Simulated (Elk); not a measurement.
**CdTe (F-43m): optical spectra by all-electron TDDFT kernels and BSE**

Can a cheap TDDFT kernel stand in for the Bethe-Salpeter equation in CdTe (F-43m)?

Program: Elk 11.2.3 (patched build). Level of theory: PBE with a scissors shift, linear response and BSE, all-electron APW+lo. Results are calculated unless marked as measured.

### 1. Set-up

Symmetry: F-43m, No. 216, cubic system. The conventional cell has a = 6.480 Å, b = 6.480 Å, c = 6.480 Å, α = 90.00°, β = 90.00°, γ = 90.00°. Cd has 4 Te at 2.81 Å nearest. Nearest to Te lie 4 Cd at 2.81 Å. Farther neighbours and most contacts between anions are not listed.

The cell and positions come from the Crystallography Open Database and are kept as given unless a step says otherwise. Spin-orbit coupling is left out unless a step names it.

### 2. Ground state

The input, elk.in:

```
tasks
  0

xctype
  20

rgkmax
  8.5

gmaxvr
  18.0

lmaxapw
  10

lmaxo
  8

nxlo
  2

lorbcnd
  .true.

autolinengy
  .true.

tshift
  .false.

ngridk
  6 6 6

swidth
  0.0005

maxscl
  80

sppath
  './'

avec
  0.0000000000 6.1227126438 6.1227126438
  6.1227126438 0.0000000000 6.1227126438
  6.1227126438 6.1227126438 0.0000000000

atoms
  2
  'Cd.in'
  1
  0.0000000000 0.0000000000 0.0000000000
  'Te.in'
  1
  0.2500000000 0.2500000000 0.2500000000
```

The run is started by

```console
$ OMP_NUM_THREADS=4 elk > log
```

Numbers of over 12 decimals in the logs are rounded to 6 here.

What it wrote:

```text
┌─────────────────────────┐
│ Elk code version 11.2.3 │
└─────────────────────────┘

All units are atomic (Hartree, Bohr, etc.)

┌─────────────────────────────────────────────────┐
│ Ground-state run starting from atomic densities │
└─────────────────────────────────────────────────┘

Lattice vectors :
   0.000000000       6.122712644       6.122712644
   6.122712644       0.000000000       6.122712644
   6.122712644       6.122712644       0.000000000

Reciprocal lattice vectors :
 -0.5131047032      0.5131047032      0.5131047032
  0.5131047032     -0.5131047032      0.5131047032
  0.5131047032      0.5131047032     -0.5131047032

Unit cell volume      :    459.0517289
Brillouin zone volume :   0.5403535110

Muffin-tin inner radius fraction :   0.1000000000E-01

Nuclei treated as point charges

Species : 1 (Cd)
 parameters loaded from : Cd.in
 name : cadmium
 nuclear charge    :   -48.00000000
 electronic charge :    48.00000000
 atomic mass :    204912.7176
 muffin-tin radius :    2.600000000
 number of radial points in muffin-tin :   1193
 inner part over the whole radius :   0.9972693929E-02
 number on inner part of muffin-tin    :    850
 approximate nuclear radius :   0.8708852602E-04
 number of mesh points to nuclear radius :    426
 atomic positions (lattice), magnetic fields (Cartesian) :
  1 :   0.00000000  0.00000000  0.00000000    0.00000000  0.00000000  0.00000000

Species : 2 (Te)
 parameters loaded from : Te.in
 name : tellurium
 nuclear charge    :   -52.00000000
 electronic charge :    52.00000000
 atomic mass :    232600.5708
 muffin-tin radius :    2.600000000
 number of radial points in muffin-tin :   1193
 inner part over the whole radius :   0.9992174838E-02
 number on inner part of muffin-tin    :    851
 approximate nuclear radius :   0.8944870508E-04
 number of mesh points to nuclear radius :    430
 atomic positions (lattice), magnetic fields (Cartesian) :
  1 :   0.25000000  0.25000000  0.25000000    0.00000000  0.00000000  0.00000000

Total number of atoms per unit cell :    2
Total muffin-tin volume :    147.2443533
 ratio of muffin-tin to unit cell volume :   0.3207576489

Spin treatment :
 spin-unpolarised

Number of Bravais lattice symmetries :   48
Number of crystal symmetries         :   24
Crystal has no inversion symmetry
Complex Hermitian eigensolver will be used

k-point grid :      6     6     6
k-point offset :    0.000000000       0.000000000       0.000000000
k-point set is reduced with full crystal symmetry group
Total number of k-points :       22

Muffin-tin radius times maximum |G+k| :    8.500000000
 using average radius
Maximum |G+k| for APW functions       :    3.269230769
Maximum (1/2)|G+k|²                   :    5.343934911
Maximum |G| for potential and density :    18.00000000
Constant for pseudocharge density :   12
 order of it for each species :   19  19
[...]
core electron kinetic       :      12702.483873207
 Coulomb                     :     -25116.919758055
 Coulomb potential           :     -20120.084548564
 nuclear-nuclear             :     -1100.9929421090
 electron-nuclear            :     -27932.470523667
 Hartree                     :      3916.5437077210
 Madelung                    :     -15056.877483773
 xc potential                :     -439.14159067883
 exchange                    :     -325.50226078642
 correlation                 :     -5.379574
 electron entropic           :    -0.10209980167072E-11
 total energy                :     -12393.415583554

Difference between fixed linearisation and Fermi energies (dlefe) :  -0.2182638429

Density of states at Fermi energy :   0.1999573885E-06
 (states/Hartree/unit cell)

Estimated indirect band gap :   0.3970301085E-01
 from k-point 1 to k-point 1
Estimated direct band gap   :   0.3970301085E-01
 at k-point 1

Charges :
 core                        :    66.00000000
 valence                     :    34.00000000
 interstitial                :    3.327599518
 muffin-tins (core leakage)
  species : 1 (Cd)
   atom 1                    :    46.53407810     (  0.2526708303E-03)
  species : 2 (Te)
   atom 1                    :    50.13832239     (  0.4041369732E-03)
 total in muffin-tins        :    96.67240048
 total calculated charge     :    99.99942038
 total charge                :    100.0000000
 error                       :   0.5796163220E-03

[... loops left out ...]

┌──────────────────┐
│ Loop number : 16 │
└──────────────────┘

Energies :
 Fermi                       :     0.130077
 sum of occupied eigenvalues :     -7494.7231769279
 electron kinetic            :      13055.130950519
 core electron kinetic       :      12701.627557296
 Coulomb                     :     -25117.139752146
 Coulomb potential           :     -20117.947304179
 nuclear-nuclear             :     -1100.9929421090
 electron-nuclear            :     -27934.742619538
 Hartree                     :      3918.5958095013
 Madelung                    :     -15058.166100057
 xc potential                :     -431.90682326754
 exchange                    :     -325.57437552303
 correlation                 :     -5.381083
 electron entropic           :    -0.10219097076796E-11
 total energy                :     -12392.964260298

Difference between fixed linearisation and Fermi energies (dlefe) :  -0.2423284165

Density of states at Fermi energy :   0.1999573601E-06
 (states/Hartree/unit cell)

Estimated indirect band gap :   0.2811506511E-01
 from k-point 1 to k-point 1
Estimated direct band gap   :   0.2811506511E-01
 at k-point 1

Charges :
 core                        :    66.00000000
 valence                     :    34.00000000
 interstitial                :    3.297434019
 muffin-tins (core leakage)
  species : 1 (Cd)
   atom 1                    :    46.66047084     (  0.2434988622E-03)
  species : 2 (Te)
   atom 1                    :    50.04209514     (  0.4022717530E-03)
 total in muffin-tins        :    96.70256598
 total calculated charge     :    99.99943709
 total charge                :    100.0000000
 error                       :   0.5629111636E-03

┌──────────────────────────────┐
│ Self-consistent loop stopped │
└──────────────────────────────┘

Warning : core states of species 1 leak from the muffin-tin :   0.2434988622E-03

Warning : core states of species 2 leak from the muffin-tin :   0.4022717530E-03

Wrote STATE.OUT
```

Elapsed: 23 s, on 4 threads of Arm Neoverse V1, shared host; peak memory 0.22 GiB.

Gap 0.77 eV, least direct gap 0.77 eV on this mesh.

### 3. TB09 potential

elk.in, as its differences from that of step 2:

```diff
@@ -4,3 +4,3 @@
 xctype
-  20
+  100 208 12
 
@@ -18,9 +18,3 @@
 
-nxlo
-  2
-
 lorbcnd
-  .true.
-
-autolinengy
   .true.
@@ -37,3 +31,15 @@
 maxscl
-  80
+  200
+
+mixtype
+  1
+
+epspot
+  1.e-5
+
+epsengy
+  1.0
+
+beta0
+  0.05
```

The run is started by

```console
$ OMP_NUM_THREADS=4 elk > log
```

What it wrote:

```text
┌─────────────────────────┐
│ Elk code version 11.2.3 │
└─────────────────────────┘

All units are atomic (Hartree, Bohr, etc.)

┌─────────────────────────────────────────────────┐
│ Ground-state run starting from atomic densities │
└─────────────────────────────────────────────────┘

Lattice vectors :
   0.000000000       6.122712644       6.122712644
   6.122712644       0.000000000       6.122712644
   6.122712644       6.122712644       0.000000000

Reciprocal lattice vectors :
 -0.5131047032      0.5131047032      0.5131047032
[...]
species : 2 (Te)
   atom 1                    :    50.15681040     (  0.3861960280E-03)
 total in muffin-tins        :    96.75097995
 total calculated charge     :    99.99947956
 total charge                :    100.0000000
 error                       :   0.5204384078E-03

Tran-Blaha '09 constant c :    1.241645981

┌──────────────────────────────┐
│ Self-consistent loop stopped │
└──────────────────────────────┘

Warning : core states of species 1 leak from the muffin-tin :   0.2286336210E-03

Warning : core states of species 2 leak from the muffin-tin :   0.3861960280E-03

Wrote STATE.OUT
[key lines of the parts left out:]
total energy                :     -12061.661925716
```

Elapsed: 8.4 min, on 4 threads; peak memory 0.27 GiB.

Gap 1.88 eV, least direct gap 1.88 eV on this mesh. The potential's own target was not met, but the gap had settled. The shift taken is 1.111 eV.

### 4. Shifted mesh for spectra

Spectra converge faster on a mesh shifted off the symmetry points, so the states are solved again there.

elk.in, as its differences from that of step 3:

```diff
@@ -4,3 +4,3 @@
 xctype
-  100 208 12
+  20
 
@@ -18,3 +18,9 @@
 
+nxlo
+  2
+
 lorbcnd
+  .true.
+
+autolinengy
   .true.
@@ -25,3 +31,3 @@
 ngridk
-  6 6 6
+  4 4 4
 
@@ -31,15 +37,9 @@
 maxscl
-  200
+  80
 
-mixtype
-  1
+vkloff
+  0.05 0.15 0.25
 
-epspot
-  1.e-5
-
-epsengy
-  1.0
-
-beta0
-  0.05
+nempty
+  10
```

The run is started by

```console
$ OMP_NUM_THREADS=4 elk > log
```

What it wrote:

```text
┌─────────────────────────┐
│ Elk code version 11.2.3 │
└─────────────────────────┘

All units are atomic (Hartree, Bohr, etc.)

┌─────────────────────────────────────────────────┐
│ Ground-state run starting from atomic densities │
└─────────────────────────────────────────────────┘

Lattice vectors :
   0.000000000       6.122712644       6.122712644
   6.122712644       0.000000000       6.122712644
   6.122712644       6.122712644       0.000000000

Reciprocal lattice vectors :
 -0.5131047032      0.5131047032      0.5131047032
[...]
species : 1 (Cd)
   atom 1                    :    46.65944566     (  0.2434952232E-03)
  species : 2 (Te)
   atom 1                    :    50.04585967     (  0.4024248049E-03)
 total in muffin-tins        :    96.70530533
 total calculated charge     :    99.99943684
 total charge                :    100.0000000
 error                       :   0.5631639503E-03

┌──────────────────────────────┐
│ Self-consistent loop stopped │
└──────────────────────────────┘

Warning : core states of species 1 leak from the muffin-tin :   0.2434952232E-03

Warning : core states of species 2 leak from the muffin-tin :   0.4024248049E-03

Wrote STATE.OUT
[key lines of the parts left out:]
total energy                :     -12392.963226135
```

Run time: 54 s. Hardware: 4 threads; peak memory 0.24 GiB; 3.3 min of CPU time.

Gap 1.14 eV, least direct gap 1.14 eV on this mesh.

### 5. Independent particles

The simplest spectrum: a sum over transitions, no local fields.

elk.in, as its differences from that of step 4:

```diff
@@ -1,3 +1,4 @@
 tasks
-  0
+  120
+  121
 
@@ -33,8 +34,2 @@
 
-swidth
-  0.0005
-
-maxscl
-  80
-
 vkloff
@@ -44,2 +39,20 @@
   10
+
+swidth
+  0.00551
+
+scissor
+  0.04083
+
+gmaxrf
+  2.5
+
+wplot
+  217 100 0
+  0.0 0.3997
+
+optcomp
+  1 1
+  2 2
+  3 3
```

The run is started by

```console
$ OMP_NUM_THREADS=4 elk > log
```

What it wrote:

```text
┌─────────────────────────────────┐
│ Elk code version 11.2.3 started │
└─────────────────────────────────┘

Info(readinput): the functional depends on the density's gradient
 muffin-tin radial points multiplied by    2.00000
 (not where nrmtscf is given)

┌────────────────────┐
│ Current task : 120 │
└────────────────────┘

Info(genpmat): 1 of 64 k-points
Info(genpmat): 2 of 64 k-points
[... further progress lines ...]

Info(writepmat):
 momentum matrix elements written to file PMAT.OUT

┌────────────────────┐
│ Current task : 121 │
└────────────────────┘
Info(dielectric): 1 of 64 k-points
Info(dielectric): 2 of 64 k-points
[... further progress lines ...]

Info(dielectric):
 dielectric tensor written to EPSILON_ij.OUT
 optical conductivity written to SIGMA_ij.OUT
 for components
  i = 1, j = 1
  i = 2, j = 2
  i = 3, j = 3

┌──────────────────┐
│ Elk code stopped │
└──────────────────┘
```

It took 2.1 s on 4 threads; peak memory 0.16 GiB.

ε(0) = 8.73, tallest peak 22.0 at 5.56 eV.

### 6. RPA with local fields

Local fields come in through the Hartree kernel.

elk.in, as its differences from that of step 5:

```diff
@@ -1,4 +1,3 @@
 tasks
-  120
-  121
+  320
 
@@ -47,3 +46,3 @@
 gmaxrf
-  2.5
+  1.5
 
@@ -57,2 +56,5 @@
   3 3
+
+fxctype
+  1
```

The run is started by

```console
$ OMP_NUM_THREADS=4 elk > log
```

What it wrote:

```text
┌─────────────────────────────────┐
│ Elk code version 11.2.3 started │
└─────────────────────────────────┘

Info(readinput): the functional depends on the density's gradient
 muffin-tin radial points multiplied by    2.00000
 (not where nrmtscf is given)

┌────────────────────┐
│ Current task : 320 │
└────────────────────┘
Info(tddftlr): 1 of 64 k-points
Info(tddftlr): 2 of 64 k-points
[... further progress lines ...]

Info(tddftlr):
 Dielectric tensor written to EPSILON_TDDFT_ij.OUT
 Inverse written to EPSINV_TDDFT_ij.OUT
 Macroscopic part written to EPSM_TDDFT_ij.OUT
 for components
  i = 1, j = 1
  i = 2, j = 2
  i = 3, j = 3

 Faraday angle parameters Δδ and Δβ written to FARADAY.OUT
 MOKE Kerr angle written to KERR_TDDFT.OUT
 Magnetic linear dichroism (MLD) spectrum written to MLD.OUT

 Note that the q-vector is zero and therefore the head of the
 tensor is a 3 × 3 matrix and the wings are 3 × ngrf matrices

┌──────────────────┐
│ Elk code stopped │
└──────────────────┘
```

Wall time 9 s (4 threads); peak memory 0.17 GiB.

ε(0) = 8.08, tallest peak 19.2 at 5.61 eV.

### 7. Bootstrap kernel

The bootstrap kernel is long-ranged and tied to the screening, and can bind an exciton.

elk.in, as its differences from that of step 6:

```diff
@@ -58,3 +58,3 @@
 fxctype
-  1
+  210
```

The run is started by

```console
$ OMP_NUM_THREADS=4 elk > log
```

What it wrote:

```text
┌─────────────────────────────────┐
│ Elk code version 11.2.3 started │
└─────────────────────────────────┘

Info(readinput): the functional depends on the density's gradient
 muffin-tin radial points multiplied by    2.00000
 (not where nrmtscf is given)

┌────────────────────┐
│ Current task : 320 │
└────────────────────┘
Info(tddftlr): 1 of 64 k-points
Info(tddftlr): 2 of 64 k-points
[... further progress lines ...]
Info(tddftlr): done 10 bootstrap iterations
 head of matrix v⁻¹⸍² f_xc v⁻¹⸍² :   0.1012674272
  multiplied by -4π gives α :   -1.272564021

Info(tddftlr):
 Dielectric tensor written to EPSILON_TDDFT_ij.OUT
 Inverse written to EPSINV_TDDFT_ij.OUT
 Macroscopic part written to EPSM_TDDFT_ij.OUT
 for components
  i = 1, j = 1
  i = 2, j = 2
  i = 3, j = 3

 Faraday angle parameters Δδ and Δβ written to FARADAY.OUT
 MOKE Kerr angle written to KERR_TDDFT.OUT
 Magnetic linear dichroism (MLD) spectrum written to MLD.OUT

 Note that the q-vector is zero and therefore the head of the
 tensor is a 3 × 3 matrix and the wings are 3 × ngrf matrices

┌──────────────────┐
│ Elk code stopped │
└──────────────────┘
```

Elapsed: 9.2 s, on 4 threads; peak memory 0.17 GiB; 35 s of CPU time.

ε(0) = 8.83, tallest peak 18.9 at 3.71 eV.

### 8. Adiabatic LDA kernel

A local kernel lacks the 1/q² term that binds excitons in a solid.

elk.in, as its differences from that of step 7:

```diff
@@ -58,3 +58,3 @@
 fxctype
-  210
+  3
```

The run is started by

```console
$ OMP_NUM_THREADS=4 elk > log
```

What it wrote:

```text
┌─────────────────────────────────┐
│ Elk code version 11.2.3 started │
└─────────────────────────────────┘

Info(readinput): the functional depends on the density's gradient
 muffin-tin radial points multiplied by    2.00000
 (not where nrmtscf is given)

┌────────────────────┐
│ Current task : 320 │
└────────────────────┘
Info(tddftlr): 1 of 64 k-points
Info(tddftlr): 2 of 64 k-points
[... further progress lines ...]

Info(tddftlr):
 Dielectric tensor written to EPSILON_TDDFT_ij.OUT
 Inverse written to EPSINV_TDDFT_ij.OUT
 Macroscopic part written to EPSM_TDDFT_ij.OUT
 for components
  i = 1, j = 1
  i = 2, j = 2
  i = 3, j = 3

 Faraday angle parameters Δδ and Δβ written to FARADAY.OUT
 MOKE Kerr angle written to KERR_TDDFT.OUT
 Magnetic linear dichroism (MLD) spectrum written to MLD.OUT

 Note that the q-vector is zero and therefore the head of the
 tensor is a 3 × 3 matrix and the wings are 3 × ngrf matrices

┌──────────────────┐
│ Elk code stopped │
└──────────────────┘
```

Elapsed: 12 s, on 4 threads; peak memory 0.17 GiB.

ε(0) = 8.43, tallest peak 19.1 at 5.56 eV.

### 9. Inverse dielectric matrix

The static inverse dielectric matrix screens the electron-hole attraction in the next steps.

elk.in, as its differences from that of step 8:

```diff
@@ -1,3 +1,3 @@
 tasks
-  320
+  180
 
@@ -46,3 +46,3 @@
 gmaxrf
-  1.5
+  2.5
 
@@ -56,5 +56,2 @@
   3 3
-
-fxctype
-  3
```

The run is started by

```console
$ OMP_NUM_THREADS=4 elk > log
```

What it wrote:

```text
┌─────────────────────────────────┐
│ Elk code version 11.2.3 started │
└─────────────────────────────────┘

Info(readinput): the functional depends on the density's gradient
 muffin-tin radial points multiplied by    2.00000
 (not where nrmtscf is given)

┌────────────────────┐
│ Current task : 180 │
└────────────────────┘

Info(epsinv): 1 of 10 q-points
Info(epsinv): 2 of 10 q-points
[... further progress lines ...]

Info(writeepsinv):
 inverse RPA dielectric function, ϵ⁻¹(G,G',q,w), written to EPSINV.OUT

┌──────────────────┐
│ Elk code stopped │
└──────────────────┘
```

Wall time 3.1 min (4 threads); peak memory 0.18 GiB.

### 10. BSE

Light makes an electron and a hole together. The Bethe-Salpeter equation adds their screened attraction and their exchange, in a window of bands around the gap.

elk.in, as its differences from that of step 9:

```diff
@@ -1,3 +1,5 @@
 tasks
-  180
+  185
+  186
+  187
 
@@ -57,2 +59,8 @@
 
+nvbse
+  3
+
+ncbse
+  3
+
 sppath
```

The run is started by

```console
$ OMP_NUM_THREADS=4 elk > log
```

What it wrote:

```text
┌─────────────────────────────────┐
│ Elk code version 11.2.3 started │
└─────────────────────────────────┘

Info(readinput): the functional depends on the density's gradient
 muffin-tin radial points multiplied by    2.00000
 (not where nrmtscf is given)

┌────────────────────┐
│ Current task : 185 │
└────────────────────┘

Info(writehmlbse): setting up BSE Hamiltonian matrix
Info(hmlxbse): 1 of 64 k-points
Info(hmlxbse): 2 of 64 k-points
[... further progress lines ...]

Info(writehmlbse): BSE Hamiltonian matrix written to HMLBSE.OUT

┌────────────────────┐
│ Current task : 186 │
└────────────────────┘
Info(writeevbse): diagonalising the BSE Hamiltonian matrix

Info(writeevbse):
 BSE eigenvectors and eigenvalues written to EVBSE.OUT
 BSE eigenvalues written to EIGVAL_BSE.OUT

┌────────────────────┐
│ Current task : 187 │
└────────────────────┘

Info(dielectric_bse):
 dielectric tensor written to EPSILON_BSE_ij.OUT
 for components
  i = 1, j = 1
  i = 2, j = 2
  i = 3, j = 3

┌──────────────────┐
│ Elk code stopped │
└──────────────────┘
```

Wall time 59 s (4 threads); peak memory 0.19 GiB; 4.2 min of CPU time.

ε(0) = 9.42, tallest peak 22.7 at 3.26 eV; lowest state 1.978 eV.

The ε₂, BSE has structure finer than the step of the table below, so its rows give means over 0.25 eV, whole bins alone (the curve runs from 0 to 10.8 eV). Peaks (eV: height): 2.005: 12.6, 3.258: 22.7, 5.012: 17.2, 6.867: 6.81.

Broadening 0.15 eV; scissors 1.11 eV from TB09; shifted mesh; transition window only; mean of xx, yy and zz. Limits: finite bands, cutoff and mesh; exciton not shown settled in the k mesh. The ε₂, BSE by photon energy; means over each step:

photon energy (eV), ε₂, BSE and a bar:
```
     0.25        0.1 
     0.50        0.1 
     0.75        0.2 
     1.00        0.4 
     1.25        0.7 #
     1.50        1.4 ##
     1.75        4.4 ######
     2.00       10.6 ###############
     2.25        5.3 #######
     2.50        3.1 ####
     2.75        3.7 #####
     3.00       10.5 ###############
     3.25       21.3 ##############################
     3.50       16.4 #######################
     3.75        7.3 ##########
     4.00        3.6 #####
     4.25        4.3 ######
     4.50        9.5 #############
     4.75       13.9 ####################
     5.00       16.4 #######################
     5.25       12.0 #################
     5.50        6.2 #########
     5.75        3.6 #####
     6.00        3.3 #####
     6.25        3.8 #####
     6.50        4.6 ######
     6.75        6.2 #########
     7.00        5.7 ########
     7.25        3.6 #####
     7.50        2.9 ####
     7.75        2.9 ####
     8.00        2.5 ###
     8.25        2.1 ###
     8.50        1.7 ##
     8.75        1.5 ##
     9.00        1.4 ##
     9.25        1.1 #
     9.50        0.7 #
     9.75        0.6 #
    10.00        0.3 
    10.25        0.2 
    10.50        0.2
```

(Part 1 of 2 ends here.)

[Paths, hosts, dates, memory and timing lines, banners, echoed tables and standing remarks are left out of the program output.]

[Logs are printed without paths, hosts, clocks, repeated set-up lines and the standing remarks that a program may print on its own settings, such as how far it seeks lower states.]

[Runs of the session that timed out or met a known fault of the program may be left out.]

[Hosts, paths, dates, database ids (printed as entryN), source tags and the programs' standing remarks are cut or masked in the printed files.]
